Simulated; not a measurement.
**CeP2Pd2: Hubbard U from linear response**

Aim: a Hubbard U for Ce in CeP2Pd2 from linear response.

Program: an electronic-structure code. Level of theory: functionals named at each step; plane waves, collinear spin, no spin–orbit coupling. Results are calculated unless marked as measured.

In doubt: a part-filled 4f shell, where there is one, can sit in one of many states, so energies may not be the lowest and differences between runs may mislead.

## (1) The structure

The structure is tetragonal, space group I4/mmm (No. 139). Conventional cell: a = 4.136 Å, b = 4.136 Å, c = 10.032 Å, α = 90.00°, β = 90.00°, γ = 90.00°. Nearest to Ce lie 8 P at 3.13 Å and 8 Pd at 3.25 Å. Nearest to P lie 1 P at 2.24 Å and 4 Pd at 2.49 Å and 4 Ce at 3.13 Å. Pd has 4 P at 2.49 Å and 4 Pd at 2.92 Å and 4 Ce at 3.25 Å nearest. Farther neighbours are not listed.

The cell comes from a database of computed structures, and need not be the one that the compound takes in experiment.

Open 4f shells have many stationary orbital fillings and no spin–orbit coupling acts here, so energy differences of a few meV can stem from the filling and not from the order.

## (2) Choosing the state

The response depends on the magnetic state, so a state is chosen first, with a typed U.

One start converged, under PBE with U = 6.12 eV on Ce f.

File input.yaml:

```yaml
crystal:
  lattice:
    - [-2.06797807, 2.06797807, 5.01595997]
    - [2.06797807, -2.06797807, 5.01595997]
    - [2.06797807, 2.06797807, -5.01595997]
  atoms:
    - { symbol: Ce, position: [0.0, 0.0, 0.0], spin: 1.0 }
    - { symbol: P, position: [0.38855703, 0.38855703, 0.0] }
    - { symbol: P, position: [0.61144297, 0.61144297, 0.0] }
    - { symbol: Pd, position: [0.75, 0.25, 0.5] }
    - { symbol: Pd, position: [0.25, 0.75, 0.5] }
magnetization:
  spin_polarized: true
kpoints:
  mp_grid: { grid: [13, 13, 13] }
hamiltonian:
  xc: pbe
  hubbard: { sites: [{ species: Ce, l: f, u_eff: 6.12 }] }
scf:
  occupations: { method: fermi_dirac, width: 0.1 }
output:
  eigenvalues: true
```

Command:

```bash
$ dft run input.yaml --threads 2 --pin off --max-ram 5120MiB --backend cpu --events-out ev --progress --plain --runs-dir out
```

Numbers of over 12 decimals in the logs are rounded to 6 here.

The program printed:

```text
Ce: projections on atomic orbitals take those of the free atom [Kr 4d10] 4f1 5s2 5p6 5d1 6s2, of charge +0.00 (hamiltonian.pseudopotentials.projection_atoms); the dataset's partial waves leave at most 1.4e-5 of an orbital's norm unspanned inside its sphere
P: projections on atomic orbitals take those of the free atom [Ne] 3s2 3p3, of charge +0.00 (hamiltonian.pseudopotentials.projection_atoms); the dataset's partial waves leave at most 1.0e-7 of an orbital's norm unspanned inside its sphere
Pd: projections on atomic orbitals take those of the free atom [Ar 3d10] 4s2 4p6 4d10, of charge +0.00 (hamiltonian.pseudopotentials.projection_atoms); the dataset's partial waves leave at most 1.0e-5 of an orbital's norm unspanned inside its sphere
band count auto-derived: 39 (N_el = 58.0; filled up to band 29; 36 by the electrons, moments and atoms)
Engine: dft, aarch64-unknown-linux-gnu
Pseudopotentials: kind: paw
Pseudopotential: Ce, paw, valence charge 12, recommended cutoff 420 eV (normal), Ce.paw
Pseudopotential: P, paw, valence charge 5, recommended cutoff 420 eV (normal), P.paw
Pseudopotential: Pd, paw, valence charge 18, recommended cutoff 420 eV (normal), Pd.paw
Functional definition: PBE
  parameter kappa = 0.804
  parameter beta = 0.066725
  exchange = pbe_x(kappa = kappa, mu = beta*pi^2/3)
  correlation = pbe_c(beta = beta)
Crystal: 5 atoms, lattice volume = 85.804 Å³
Basis set: ecut = 420 eV, 1677 PW (Γ)
Bands: 45, of which v1, the nominal top of the filled ones, is band 29 counted from 1 (28 counted from 0)
Symmetry: 16 space group operations
[...]
Magnetization: 1.0013 μB (29.5007 up, 28.4993 down)
Absolute magnetization: 1.0692 μB (∫|ρ↑−ρ↓|, with the PAW one-centre terms)
Spin contamination: 0.0750 ħ² per cell (⟨S²⟩ above its minimum at these occupations)
Per-site moments (μB) at R_I (Å): [(0.985153, 1.291524), (-0.00555943, 0.922339), (-0.00555943, 0.922339), (-0.00464364, 1.027830), (-0.00464364, 1.027830)]
Free energy (F): -22036.736214 eV
Harris-Foulkes:  -22036.736214 eV  (|F-HF|=2.42e-8)
Internal energy: -22036.687227 eV  (E = F + TS)
E sigma→0 (E₀):  -22036.711720 eV
Entropy (-TS):   -0.048988 eV (-9.798 meV/atom)
Fermi energy:    16.201353 eV
--- Per-component energies (eV) ---
  E_band       = -338.260840
  E_kinetic    = 1545.602194
  E_local      = -5647.973234  (includes V_loc(G=0)·N_el)
  E_nonlocal   = 461.131030
  E_hartree    = 2371.865835
  E_xc         = -687.572976
  E_vxc        = -798.144381  (∫ρ·V_xc dr)
  E_hubbard    = 0.294680  (on-site DFT+U / exact-exchange correction)
  E_vhub       = -2.720181  (the Hubbard potential's part of the band-sum identity)
  E_paw        = -14119.337653  (= ΣΔE_a)
  E_vpaw       = -639.888476  (= ΣTr[D̂ρ^β])
  E_aug_tail   = 0.000399  (compensation charges beyond the density's cutoff)
  E_ewald      = -5960.697502
  E_smearing   = -0.048988  (= −TS)
  E_closure    = 0.000000  (closes the sum)
  Σ components = -22036.736214   (vs F -22036.736214, Δ=0.00e0)
--- Band table (eV; the first three rows and the last of 686) ---
  k-point 0 ↑: bands = [... 25 lower, 14.0969, 14.1084, 14.8673, 14.9713, 15.6873, 16.1415, 18.2746, 18.4252, ... 12 higher]
  k-point 1 ↑: bands = [... 25 lower, 13.8840, 14.1395, 14.7045, 15.1136, 15.4682, 16.3359, 18.4665, 18.5918, ... 12 higher]
  k-point 2 ↑: bands = [... 25 lower, 13.6567, 14.2678, 14.5119, 14.9664, 15.3040, 17.1250, 18.6141, 18.8147, ... 12 higher]
  k-point 342 ↓: bands = [... 25 lower, 14.7956, 15.0026, 16.5821, 17.2252, 18.0373, 18.1880, 18.2135, 18.5389, ... 12 higher]
Occupation matrices written to <dir>
[key lines of the parts left out:]
SCF converged after 17 iterations (9 of them in the search for the orbital order of the open f shells)
```

It took 4.1 min on 2 threads of Arm Neoverse V1, shared host; peak memory 2.1 GiB.

Spin moment in the sphere by atom:

| atom | spin moment in the sphere (μB) |
| --- | --- |
| Ce1 | 0.985 |
| P2 | -0.006 |
| P3 | -0.006 |
| Pd4 | -0.005 |
| Pd5 | -0.005 |

## (3) PBE

A run without U, to see what the plain functional makes of this start.

Edit input.yaml of step 2 so:

```diff
@@ -6,3 +6,3 @@
   atoms:
-    - { symbol: Ce, position: [0.0, 0.0, 0.0], spin: 1.0 }
+    - { symbol: Ce, position: [0.0, 0.0, 0.0], spin: 1.1 }
     - { symbol: P, position: [0.38855703, 0.38855703, 0.0] }
@@ -14,6 +14,5 @@
 kpoints:
-  mp_grid: { grid: [13, 13, 13] }
+  mp_grid: { grid: [14, 14, 14] }
 hamiltonian:
   xc: pbe
-  hubbard: { sites: [{ species: Ce, l: f, u_eff: 6.12 }] }
 scf:
```

The program printed:

```text
[...]
Crystal: 5 atoms, lattice volume = 85.804 Å³
Basis set: ecut = 420 eV, 1677 PW (Γ)
Bands: 39, of which v1, the nominal top of the filled ones, is band 29 counted from 1 (28 counted from 0)
Symmetry: 16 space group operations
[...]
k-points: 244 of 2744
[...]
Starting moments: Σ|m| = 1.1 μB on 1 of 5 sites
[...]
SCF iter   1: F=—  HF=-22053.611506 eV  |F-HF|=—  |Δ(HF+E_count)|=         —  Δρ=1.56e-1 (↑1.56e-1 ↓1.56e-1)  dr2=1.48e2  dr2_m=4.16e-1  M=0.217 μB ∫|m|=0.340 μB  β_m=0.30  ethr=3.10e-3  ⟨swp⟩=6.4  Hψ=78145  notcnv=0
[...]
SCF iter  14: F=-22037.609589 eV  HF=-22037.609589 eV  |F-HF|=1.55e-9  |Δ(HF+E_count)|=  6.48e-10  Δρ=1.04e-6 (↑1.04e-6 ↓2.32e-7)  dr2=1.65e-9  dr2_m=1.38e-10  M=0.543 μB ∫|m|=0.596 μB  ethr=1.25e-11  ⟨swp⟩=1.0  Hψ=40057  notcnv=0
SCF 1 converged in 14 iterations: F = -22037.609589 eV  dr2 = 1.65e-9
[...]
SCF converged after 14 iterations
Magnetization: 0.5426 μB (29.2713 up, 28.7287 down)
Absolute magnetization: 0.5965 μB (∫|ρ↑−ρ↓|, with the PAW one-centre terms)
[...]
Per-site moments (μB) at R_I (Å): [(0.528273, 1.291524), (-0.00456966, 0.922339), (-0.00456966, 0.922339), (-0.00699816, 1.027830), (-0.00699816, 1.027830)]
Free energy (F): -22037.609589 eV
[...]
Internal energy: -22037.409228 eV  (E = F + TS)
E sigma→0 (E₀):  -22037.509408 eV
Entropy (-TS):   -0.200360 eV (-40.072 meV/atom)
Fermi energy:    16.146509 eV
[...]
--- Band table (eV; the first three rows and the last of 488) ---
  k-point 0 ↑: bands = [... 25 lower, 14.0682, 14.8731, 14.9071, 15.1891, 15.1891, 16.3916, 16.4318, 16.4781, ... 6 higher]
  k-point 1 ↑: bands = [... 25 lower, 14.0978, 14.6622, 15.0135, 15.0454, 15.5430, 16.4034, 16.4417, 16.4865, ... 6 higher]
  k-point 2 ↑: bands = [... 25 lower, 14.1953, 14.4595, 14.8093, 15.2032, 15.9544, 16.4217, 16.4813, 16.5065, ... 6 higher]
  k-point 243 ↓: bands = [... 25 lower, 14.3795, 14.8699, 16.5044, 16.5313, 16.5817, 16.6415, 16.6415, 16.8626, ... 6 higher]
```

Run time: 90 s. Hardware: 2 threads; peak memory 1.3 GiB; 3 min of CPU time.

Numbers from this step:

```yaml
magnetization: 0.543 μB
final_state: ferromagnetic
largest_moment: 0.528 μB
```

## (4) Another input

The input is changed on purpose, to see how the run answers a poor choice.

Edit input.yaml of step 3 so:

```diff
@@ -13,2 +13,3 @@
   spin_polarized: true
+  spin_orbit: true
 kpoints:
@@ -17,4 +18,6 @@
   xc: pbe
+  pseudopotentials: { kind: nc }
 scf:
   occupations: { method: fermi_dirac, width: 0.1 }
+  max_iter: 60
 output:
```

The program printed:

```text
Error: 2 input errors — fix all and re-run
  1. inconsistent input (magnetization.spin_orbit, magnetization.noncollinear): true requires noncollinear: true — spin–orbit coupling acts on 2-spinor wavefunctions; set both flags
  2. inconsistent input (magnetization.spin_orbit, hamiltonian.pseudopotentials.kind): true requires a fully-relativistic hamiltonian.pseudopotentials.kind (nc_fr or paw_fr), or kind: all_electron without datasets and paw, which then solves Dirac's equation on LAPW. paw_fr resolves this project's PAW files (source: dft) by j as it reads them
```

Wall time 0.02 s (2 threads); peak memory 0.031 GiB.

The program refused the input before any cycle.

The program's message: “Error: 2 input errors — fix all and re-run”

The change that led to it: magnetization and hamiltonian.pseudopotentials = {"kind": "nc"}.

(Continued in part 2 of 2.)

[Logs and program files are shortened in this print: banners, set-up blocks, solver, clock and traceback lines can be left out without a mark of their own.]

[Logs are printed without paths, hosts, clocks, repeated set-up lines and the standing remarks that a program may print on its own settings, such as how far it seeks lower states.]

[Hosts, paths, dates, database ids (printed as entryN), source tags and the programs' standing remarks are cut or masked in the printed files.]

[Where a cell is said to come from a database of computed structures, the database is the Materials Project.]
